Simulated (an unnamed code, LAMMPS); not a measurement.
**Charge trapping in amorphous 32Ga2O3-68GeO2 (mol %) (69 atoms)**

Aim: add and remove one electron in amorphous 32Ga2O3-68GeO2 (mol %) (69 atoms), with atoms held and relaxed, and read trapping energy and localisation.

Main program and level: unnamed code; Kohn-Sham DFT, PBE, PAW (set soft_1), plane waves.

## 1. Set-up

The cell holds 69 atoms: 12 Ga, 13 Ge and 44 O. Its edges and angles: a = 10.328 Å, b = 10.328 Å, c = 10.328 Å, α = 90.0°, β = 90.0°, γ = 90.0°. 69 atoms (12 Fe, 13 Ge, 44 O) placed at random at 3.56 g/cm³, melted at 5000 K for 10 ps at fixed volume with the Morse and Coulomb pair potential with partial charges (Pedone, Malavasi, Menziani, Cormack and Segre, J. Phys. Chem. B 110, 11780 (2006)). Quenched from 5000 K to 300 K at 20 K/ps and fixed volume, held 5 ps, then minimised at fixed cell. Then Fe was replaced by Ga and the cell scaled by 1.006 (the potential has no terms for the new elements, so the cell is a start for a DFT relaxation).

What the set-up can't give: The quench rate of 20 K/ps far exceeds what a furnace or splat quench reaches, so expect more defects and frozen-in strain than in a real sample. The network of bonds at the start is that of the classical potential that made the cell, and needn't be the one that DFT or experiment would give. Only the Γ point is sampled, in a cell whose shortest periodic width is 10 Å.

## 2. Single point at the start

A single point comes first, to see the forces before anything moves.

Contents of input.yaml:

```yaml
crystal:
  lattice:
    - [10.3277, 0.0, 0.0]
    - [0.0, 10.3277, 0.0]
    - [0.0, 0.0, 10.3277]
  atoms:
    - { symbol: Ga, position: [0.33448, 0.83463, 0.8876] }
    - { symbol: Ga, position: [0.32372, 0.73792, 0.15224] }
    - { symbol: Ga, position: [0.3036, 0.10445, 0.10085] }
    - { symbol: Ga, position: [0.13087, 0.6349, 0.85452] }
    - { symbol: Ga, position: [0.34058, 0.87166, 0.6393] }
    - { symbol: Ga, position: [0.54686, 0.92026, 0.0844] }
    - { symbol: Ga, position: [0.24196, 0.94615, 0.38579] }
    - { symbol: Ga, position: [0.84061, 0.45625, 0.04298] }
    - { symbol: Ga, position: [0.11266, 0.47308, 0.11321] }
    - { symbol: Ga, position: [0.08137, 0.87879, 0.08696] }
    - { symbol: Ga, position: [0.50523, 0.02922, 0.34808] }
    - { symbol: Ga, position: [0.83889, 0.74855, 0.00538] }
    - { symbol: Ge, position: [0.02235, 0.20212, 0.13428] }
    - { symbol: Ge, position: [0.36629, 0.47552, 0.30854] }
    - { symbol: Ge, position: [0.21527, 0.39198, 0.59405] }
    - { symbol: Ge, position: [0.56669, 0.59883, 0.94541] }
    - { symbol: Ge, position: [0.90173, 0.66963, 0.29047] }
    - { symbol: Ge, position: [0.09961, 0.6901, 0.55842] }
    - { symbol: Ge, position: [0.94414, 0.89184, 0.76514] }
    - { symbol: Ge, position: [0.58204, 0.26641, 0.17566] }
    - { symbol: Ge, position: [0.01883, 0.1268, 0.56799] }
    - { symbol: Ge, position: [0.78462, 0.11985, 0.35258] }
    - { symbol: Ge, position: [0.58271, 0.73266, 0.36837] }
    - { symbol: Ge, position: [0.33315, 0.37835, 0.8952] }
    - { symbol: Ge, position: [0.62788, 0.78836, 0.69901] }
    - { symbol: O, position: [0.71439, 0.59677, 0.02599] }
    - { symbol: O, position: [0.10296, 0.02035, 0.4703] }
    - { symbol: O, position: [0.96119, 0.59972, 0.94348] }
    - { symbol: O, position: [0.29404, 0.69335, 0.76881] }
    - { symbol: O, position: [0.20341, 0.84646, 0.23771] }
    - { symbol: O, position: [0.78362, 0.84488, 0.72897] }
    - { symbol: O, position: [0.97162, 0.03949, 0.7012] }
    - { symbol: O, position: [0.97221, 0.32444, 0.02971] }
    - { symbol: O, position: [0.19261, 0.74908, 0.00042] }
    - { symbol: O, position: [0.46315, 0.7087, 0.02218] }
    - { symbol: O, position: [0.89526, 0.14455, 0.22711] }
    - { symbol: O, position: [0.25848, 0.56197, 0.20722] }
    - { symbol: O, position: [0.30685, 0.36759, 0.73117] }
    - { symbol: O, position: [0.20428, 0.47785, 0.94785] }
    - { symbol: O, position: [0.1371, 0.30435, 0.20324] }
    - { symbol: O, position: [0.03224, 0.76203, 0.69692] }
    - { symbol: O, position: [0.94387, 0.5306, 0.20167] }
    - { symbol: O, position: [0.69086, 0.9818, 0.35937] }
    - { symbol: O, position: [0.54746, 0.10446, 0.13594] }
    - { symbol: O, position: [0.49658, 0.84246, 0.262] }
    - { symbol: O, position: [0.36816, 0.94018, 0.03539] }
    - { symbol: O, position: [0.11127, 0.06642, 0.09019] }
    - { symbol: O, position: [0.61803, 0.65148, 0.79599] }
    - { symbol: O, position: [0.87316, 0.15193, 0.48681] }
    - { symbol: O, position: [0.12687, 0.53578, 0.6195] }
    - { symbol: O, position: [0.96621, 0.8718, 0.92806] }
    - { symbol: O, position: [0.49372, 0.86887, 0.76191] }
    - { symbol: O, position: [0.70069, 0.34212, 0.09334] }
    - { symbol: O, position: [0.99312, 0.68296, 0.42904] }
    - { symbol: O, position: [0.93819, 0.78215, 0.17096] }
    - { symbol: O, position: [0.1081, 0.26544, 0.58197] }
    - { symbol: O, position: [0.23297, 0.77841, 0.51131] }
    - { symbol: O, position: [0.29882, 0.42583, 0.45146] }
    - { symbol: O, position: [0.64811, 0.21881, 0.32773] }
    - { symbol: O, position: [0.69661, 0.86131, 0.01921] }
    - { symbol: O, position: [0.4054, 0.97211, 0.49582] }
    - { symbol: O, position: [0.45294, 0.36221, 0.22068] }
    - { symbol: O, position: [0.33592, 0.07803, 0.27872] }
    - { symbol: O, position: [0.23892, 0.94389, 0.77286] }
    - { symbol: O, position: [0.47343, 0.46279, 0.93127] }
    - { symbol: O, position: [0.32713, 0.23957, 0.98471] }
    - { symbol: O, position: [0.47468, 0.60462, 0.33637] }
    - { symbol: O, position: [0.73696, 0.68518, 0.31896] }
    - { symbol: O, position: [0.58876, 0.76292, 0.53531] }
kpoints:
  mp_grid: { grid: [1, 1, 1] }
hamiltonian:
  xc: pbe
  pseudopotentials: { kind: paw, paw: { folder: soft_1 } }
scf:
  occupations: { method: fermi_dirac, width: 0.05 }
output:
  forces: true
```

Run with:

```sh
dft run input.yaml --threads 4 --pin off --max-ram 8192MiB --backend cpu --events-out ev --progress --plain --runs-dir out
```

Numbers of over 12 decimals in the logs are rounded to 6 here.

What it wrote:

```text
Engine: dft, aarch64-unknown-linux-gnu
Pseudopotentials: kind: paw
Pseudopotential: Ga, paw, valence charge 13, recommended cutoff 420 eV (normal), soft_1/Ga.paw
Pseudopotential: Ge, paw, valence charge 14, recommended cutoff 420 eV (normal), soft_1/Ge.paw
Pseudopotential: O, paw, valence charge 6, recommended cutoff 420 eV (normal), soft_1/O.paw
Functional definition: PBE
  parameter kappa = 0.804
  parameter beta = 0.066725
  exchange = pbe_x(kappa = kappa, mu = beta*pi^2/3)
  correlation = pbe_c(beta = beta)
Crystal: 69 atoms, lattice volume = 1101.567 Å³
Basis set: ecut = 420 eV, 21559 PW (Γ), exchange–correlation on 144×144×144 points (8 copies of the dense FFT grid, shifted against one another)
Bands: 370, of which v1, the nominal top of the filled ones, is band 301 counted from 1 (300 counted from 0)
Symmetry: 1 space group operations
Space group: P1 (ITA 1), of the structure as read, at distance tolerance 1.0e-4 Å
k-points: 1
Non-local potential: Ga, projectors of the file, l = 0: 2, l = 1: 2, l = 2: 3, l = 3: 1
Non-local potential: Ge, projectors of the file, l = 0: 2, l = 1: 2, l = 2: 3, l = 3: 1
Non-local potential: O, projectors of the file, l = 0: 2, l = 1: 2, l = 2: 1
PAW form: soft (Blöchl's): semilocal exchange-correlation on the pseudo side does not see the compensation charge
PAW one-centre angular grid: Ga, 590 points (default); XC on 64 Gauss nodes
PAW one-centre angular grid: Ge, 590 points (default); XC on 64 Gauss nodes
PAW one-centre angular grid: O, 110 points (default); XC on 64 Gauss nodes
Initial density: superposition of atomic densities (chi_scale 0.1, normalization cell, long waves kept (reshape's long-wave potential 0.66 eV rms))
Initial wavefunctions: pseudopotential atomic-orbital guess
Functional: x = pbe(κ = 0.804, μ = 0.219515), c = pbe(β = 0.066725)
SCF iter   1: F=—  HF=-126213.778081 eV  |F-HF|=—  |Δ(HF+E_count)|=         —  Δρ=9.82e-2  dr2=7.26e1  ethr=3.10e-3  ⟨swp⟩=6.0  Hψ=1383  notcnv=0  defer=29
preconditioner: auto → Resta (q_TF=auto, 2.467 Å⁻¹)  ε∞=2.9  [insulator: Δε(μ)=2.016 eV  Ē_g=20.136 eV  σ=0.050 eV  W_gap=1.00  n_scr=256 (ndim 8)  ℏωp=27.5 eV  f_vac=0.234  D(μ)=0.00/eV (n_scr^D=0)  ε∞_Penn≈2.9]
SCF iter   2: F=—  HF=-126194.536870 eV  |F-HF|=—  |Δ(HF+E_count)|=    1.92e1  Δρ=4.24e-2  dr2=1.14e1  ethr=3.10e-3  ⟨swp⟩=3.0  Hψ=666  notcnv=0  defer=62
SCF iter   3: F=—  HF=-126191.258497 eV  |F-HF|=—  |Δ(HF+E_count)|=    3.28e0  Δρ=1.48e-2  dr2=2.32e0  ethr=1.90e-3  ⟨swp⟩=4.0  Hψ=617  notcnv=0  defer=39
automatic band count: iteration 3 solves 349 bands in place of 370: the levels show a gap, and the empty bands left out lie too high to hold charge; the band table lists the bands solved (type scf.n_extra_bands for more)
SCF iter   4: F=—  HF=-126190.844626 eV  |F-HF|=—  |Δ(HF+E_count)|=   4.14e-1  Δρ=8.27e-3  dr2=9.64e-1  ethr=3.85e-4  ⟨swp⟩=3.0  Hψ=530  notcnv=0  defer=39
SCF iter   5: F=—  HF=-126190.913769 eV  |F-HF|=—  |Δ(HF+E_count)|=   6.91e-2  Δρ=6.30e-3  dr2=5.03e-1  ethr=1.60e-4  ⟨swp⟩=2.0  Hψ=605  notcnv=0  defer=39
SCF iter   6: F=—  HF=-126190.881535 eV  |F-HF|=—  |Δ(HF+E_count)|=   3.22e-2  Δρ=3.47e-3  dr2=1.75e-1  ethr=8.36e-5  ⟨swp⟩=2.0  Hψ=605  notcnv=0  defer=39
SCF iter   7: F=—  HF=-126190.876732 eV  |F-HF|=—  |Δ(HF+E_count)|=   4.80e-3  Δρ=2.20e-3  dr2=8.50e-2  ethr=2.90e-5  ⟨swp⟩=2.0  Hψ=513  notcnv=0  defer=39
SCF iter   8: F=—  HF=-126190.865860 eV  |F-HF|=—  |Δ(HF+E_count)|=   1.09e-2  Δρ=1.10e-3  dr2=2.08e-2  ethr=1.41e-5  ⟨swp⟩=2.0  Hψ=503  notcnv=0  defer=39
SCF iter   9: F=—  HF=-126190.863360 eV  |F-HF|=—  |Δ(HF+E_count)|=   2.50e-3  Δρ=5.14e-4  dr2=3.86e-3  ethr=3.45e-6  ⟨swp⟩=2.0  Hψ=596  notcnv=0  defer=39
SCF iter  10: F=—  HF=-126190.862921 eV  |F-HF|=—  |Δ(HF+E_count)|=   4.39e-4  Δρ=1.21e-4  dr2=2.06e-4  ethr=6.41e-7  ⟨swp⟩=2.0  Hψ=504  notcnv=0  defer=39
SCF iter  11: F=—  HF=-126190.862889 eV  |F-HF|=—  |Δ(HF+E_count)|=   3.19e-5  Δρ=8.75e-5  dr2=9.70e-5  ethr=3.42e-8  ⟨swp⟩=2.0  Hψ=607  notcnv=0  defer=39
SCF iter  12: F=—  HF=-126190.864015 eV  |F-HF|=—  |Δ(HF+E_count)|=   1.13e-3  Δρ=4.28e-5  dr2=2.80e-5  ethr=1.61e-8  ⟨swp⟩=2.0  Hψ=507  notcnv=0  defer=39
SCF iter  13: F=—  HF=-126190.864008 eV  |F-HF|=—  |Δ(HF+E_count)|=   7.93e-6  Δρ=1.51e-5  dr2=3.51e-6  ethr=4.65e-9  ⟨swp⟩=2.0  Hψ=505  notcnv=0  defer=39
SCF iter  14: F=—  HF=-126190.864006 eV  |F-HF|=—  |Δ(HF+E_count)|=   1.30e-6  Δρ=8.73e-6  dr2=1.03e-6  ethr=5.84e-10  ⟨swp⟩=2.0  Hψ=510  notcnv=0  defer=39
SCF iter  15: F=—  HF=-126190.864006 eV  |F-HF|=—  |Δ(HF+E_count)|=   2.23e-7  Δρ=4.26e-6  dr2=2.44e-7  ethr=1.71e-10  ⟨swp⟩=2.0  Hψ=511  notcnv=0  defer=39
SCF iter  16: F=-126190.864006 eV  HF=-126190.864006 eV  |F-HF|=2.37e-9  |Δ(HF+E_count)|=   1.98e-8  Δρ=2.15e-6  dr2=5.63e-8  ethr=1.66e-11  ⟨swp⟩=4.0  Hψ=1076  notcnv=0
SCF 1 converged in 16 iterations: F = -126190.864006 eV  dr2 = 5.63e-8
  greatest PAW one-centre occupation: 0.999 electrons in one spin orbital (limit 2), on the Ge atom at site 12 (counted from 0), in its partial waves of l = 2
SCF converged after 16 iterations
Free energy (F): -126190.864006 eV
Harris-Foulkes:  -126190.864006 eV  (|F-HF|=2.37e-9)
Internal energy: -126190.839415 eV  (E = F + TS)
E sigma→0 (E₀):  -126190.851710 eV
Entropy (-TS):   -0.024591 eV (-0.356 meV/atom)
Fermi energy:    4.464058 eV
--- Per-component energies (eV) ---
  E_band       = -5259.397134
  E_kinetic    = 9940.322397
  E_local      = -101165.423839  (includes V_loc(G=0)·N_el)
  E_nonlocal   = 4215.669102
  E_hartree    = 49097.142769
  E_xc         = -4768.296701
  E_vxc        = -5450.889369  (∫ρ·V_xc dr)
  E_paw        = -57477.724792  (= ΣΔE_a)
  E_vpaw       = -10993.411334  (= ΣTr[D̂ρ^β])
  E_aug_tail   = 0.031918  (compensation charges beyond the density's cutoff)
  E_ewald      = -26032.560268
  E_smearing   = -0.024591  (= −TS)
  E_closure    = -0.000000  (closes the sum)
  Σ components = -126190.864006   (vs F -126190.864006, Δ=0.00e0)
--- Forces (eV/Å), atoms counted from 1 ---
  atom   1  Ga    -0.70915207    -0.16052689    -1.32020250
  atom   2  Ga    -0.19591809    -0.54662887    -0.31150939
  atom   3  Ga     0.41482305     0.43975055    -0.06490291
  atom   4  Ga     0.88339154     0.17716246     0.23655385
  atom   5  Ga    -0.50185084     0.48099440     0.68634564
  atom   6  Ga     1.10836316    -0.13367455    -0.28244249
  atom   7  Ga    -0.02725989     0.85676545     0.76732465
  atom   8  Ga    -0.35896287    -0.52078809     0.70007932
  atom   9  Ga     0.06844883    -1.62530690     0.49521015
  atom  10  Ga     0.33934434    -0.57889208     0.41535174
  atom  11  Ga     0.51002402    -0.07972432     0.04848686
  atom  12  Ga    -0.62375339     0.13443193     0.16376130
  atom  13  Ge    -0.94521749     1.24296751     1.51943378
  atom  14  Ge     0.98850958     0.19181630     0.01850781
[...]
atom  68  O     -0.03526275    -0.46203938    -0.12059323
  atom  69  O     -0.18760869    -0.24811342    -0.31722589
  max |Σ_I F_I| component: 7.38e-5 eV/Å
```

It took 13 s on 4 threads of Arm Neoverse V2, shared host; peak memory 1.4 GiB.

The r.m.s. force at the start is 0.80 eV/Å.

## 3. Relaxation

The atoms are relaxed in the fixed cell, aiming at the force tolerance of the input.

Contents of input.yaml:

```yaml
crystal:
  lattice:
    - [10.3277, 0.0, 0.0]
    - [0.0, 10.3277, 0.0]
    - [0.0, 0.0, 10.3277]
  atoms:
    [... the 69 atom lines of step 2 ...]
kpoints:
  mp_grid: { grid: [1, 1, 1] }
hamiltonian:
  xc: pbe
  pseudopotentials: { kind: paw, paw: { folder: soft_1 } }
scf:
  occupations: { method: fermi_dirac, width: 0.05 }
output:
  forces: true
relax:
  f_tol: 0.05
  max_steps: 120
```

What it wrote:

```text
[...]
Crystal: 69 atoms, lattice volume = 1101.567 Å³
Basis set: ecut = 420 eV, 21559 PW (Γ), exchange–correlation on 144×144×144 points (8 copies of the dense FFT grid, shifted against one another)
Bands: 370, of which v1, the nominal top of the filled ones, is band 301 counted from 1 (300 counted from 0)
Symmetry: 1 space group operations
[...]
k-points: 1
[...]
SCF iter   1: F=—  HF=-126213.778080 eV  |F-HF|=—  |Δ(HF+E_count)|=         —  Δρ=9.82e-2  dr2=7.26e1  ethr=3.10e-3  ⟨swp⟩=6.0  Hψ=1383  notcnv=0  defer=29
[...]
SCF iter  11: F=—  HF=-126190.864049 eV  |F-HF|=—  |Δ(HF+E_count)|=   4.60e-5  Δρ=8.83e-5  dr2=9.87e-5  ethr=3.45e-8  ⟨swp⟩=2.0  Hψ=607  notcnv=0  defer=60
SCF iter  12: F=-126190.863987 eV  HF=-126190.864016 eV  |F-HF|=2.81e-5  |Δ(HF+E_count)|=   3.37e-5  Δρ=4.28e-5  dr2=2.81e-5  ethr=1.04e-8  ⟨swp⟩=4.0  Hψ=1074  notcnv=0
SCF 1 converged in 12 iterations: F = -126190.863987 eV  dr2 = 2.81e-5
[...]
relax step   1: F+E_penalty+E_count = -126190.86398745 eV  Δ(F+E_penalty+E_count) = +0.000e0 eV  max|allowed force component| = 2.024e0 eV/Å  Δτ_max = 0.0000 Å  (12 SCF iters, dr2 threshold 6.25e-5 eV, accepted)
[...]
relax step   2: F+E_penalty+E_count = -126193.46679855 eV  Δ(F+E_penalty+E_count) = -2.603e0 eV  max|allowed force component| = 1.303e0 eV/Å  Δτ_max = 0.1541 Å  (7 SCF iters, dr2 threshold 1.00e-4 eV, accepted)
[...]
relax step   3: F+E_penalty+E_count = -126194.87357482 eV  Δ(F+E_penalty+E_count) = -1.407e0 eV  max|allowed force component| = 5.823e-1 eV/Å  Δτ_max = 0.1861 Å  (7 SCF iters, dr2 threshold 1.00e-4 eV, accepted)
relax step   4: F+E_penalty+E_count = -126195.50991979 eV  Δ(F+E_penalty+E_count) = -6.363e-1 eV  max|allowed force component| = 5.279e-1 eV/Å  Δτ_max = 0.2000 Å  (7 SCF iters, dr2 threshold 6.77e-5 eV, accepted)
relax step   5: F+E_penalty+E_count = -126195.93972776 eV  Δ(F+E_penalty+E_count) = -4.298e-1 eV  max|allowed force component| = 2.829e-1 eV/Å  Δτ_max = 0.1952 Å  (7 SCF iters, dr2 threshold 5.56e-5 eV, accepted)
relax step   6: F+E_penalty+E_count = -126196.19069496 eV  Δ(F+E_penalty+E_count) = -2.510e-1 eV  max|allowed force component| = 2.034e-1 eV/Å  Δτ_max = 0.2000 Å  (7 SCF iters, dr2 threshold 2.30e-5 eV, accepted)
relax step   7: F+E_penalty+E_count = -126196.40138191 eV  Δ(F+E_penalty+E_count) = -2.107e-1 eV  max|allowed force component| = 2.344e-1 eV/Å  Δτ_max = 0.1922 Å  (7 SCF iters, dr2 threshold 1.19e-5 eV, accepted)
relax step   8: F+E_penalty+E_count = -126196.54901714 eV  Δ(F+E_penalty+E_count) = -1.476e-1 eV  max|allowed force component| = 1.854e-1 eV/Å  Δτ_max = 0.2000 Å  (7 SCF iters, dr2 threshold 2.84e-5 eV, accepted)
relax step   9: F+E_penalty+E_count = -126196.63363439 eV  Δ(F+E_penalty+E_count) = -8.462e-2 eV  max|allowed force component| = 1.029e-1 eV/Å  Δτ_max = 0.2000 Å  (7 SCF iters, dr2 threshold 2.15e-5 eV, accepted)
relax step  10: F+E_penalty+E_count = -126196.63028932 eV  Δ(F+E_penalty+E_count) = +3.345e-3 eV  max|allowed force component| = 1.935e-1 eV/Å  Δτ_max = 0.0868 Å  (8 SCF iters, dr2 threshold 3.27e-6 eV, rejected (line search))
relax step  11: F+E_penalty+E_count = -126196.65138947 eV  Δ(F+E_penalty+E_count) = -1.776e-2 eV  max|allowed force component| = 5.195e-2 eV/Å  Δτ_max = 0.0434 Å  (9 SCF iters, accepted)
relax step  12: F+E_penalty+E_count = -126196.65932053 eV  Δ(F+E_penalty+E_count) = -7.931e-3 eV  max|allowed force component| = 3.095e-2 eV/Å  Δτ_max = 0.1000 Å  (9 SCF iters, accepted)
relax step  13: F+E_penalty+E_count = -126196.66024695 eV  Δ(F+E_penalty+E_count) = -9.264e-4 eV  max|allowed force component| = 5.887e-2 eV/Å  Δτ_max = 0.0644 Å  (9 SCF iters, accepted)
[...]
relax step  14: F+E_penalty+E_count = -126196.66156507 eV  Δ(F+E_penalty+E_count) = -1.318e-3 eV  max|allowed force component| = 3.890e-2 eV/Å  Δτ_max = 0.0070 Å  (6 SCF iters, accepted)
SCF converged after 6 iterations
Free energy (F): -126196.661565 eV
[...]
Internal energy: -126196.661310 eV  (E = F + TS)
E sigma→0 (E₀):  -126196.661438 eV
Entropy (-TS):   -0.000255 eV (-0.004 meV/atom)
Fermi energy:    4.242213 eV
[...]
Σ components = -126196.661565   (vs F -126196.661565, Δ=0.00e0)
--- Forces (eV/Å), atoms counted from 1 ---
  atom   1  Ga     0.01808815     0.00588205     0.00420178
  atom   2  Ga     0.01836629     0.00476981    -0.00875686
  atom   3  Ga     0.00184813    -0.00888582    -0.00480954
  atom   4  Ga    -0.00526909    -0.00415963     0.00883871
[...]
atom  69  O     -0.01047956     0.01232991     0.00172779
  max |Σ_I F_I| component: 8.22e-5 eV/Å
--- Relaxed structure (14 steps of the walk, 13 accepted, 0 SCFs on fresh bases) ---
  F+E_penalty+E_count = -126196.66156507 eV   max|allowed force component| = 3.890e-2 eV/Å
  atoms:
    - { symbol: Ga, position: [0.316752, 0.821558, 0.885048] }
    - { symbol: Ga, position: [0.310505, 0.699471, 0.156655] }
    - { symbol: Ga, position: [0.304899, 0.098345, 0.092617] }
    - { symbol: Ga, position: [0.102961, 0.631499, 0.893474] }
[...]
- { symbol: O, position: [0.568428, 0.725558, 0.527474] }
```

The job ended after 1.8 min (4 threads; peak memory 1.4 GiB).

The relaxation converged after 14 steps, 5.80 eV below its start, with a largest force component of 0.039 eV/Å.

[end of part 1 of 4]

[Logs are printed without paths, hosts, clocks, repeated set-up lines and the standing remarks that a program may print on its own settings, such as how far it seeks lower states.]

[Hosts, paths, dates, database ids (printed as entryN), source tags and the programs' standing remarks are cut or masked in the printed files.]
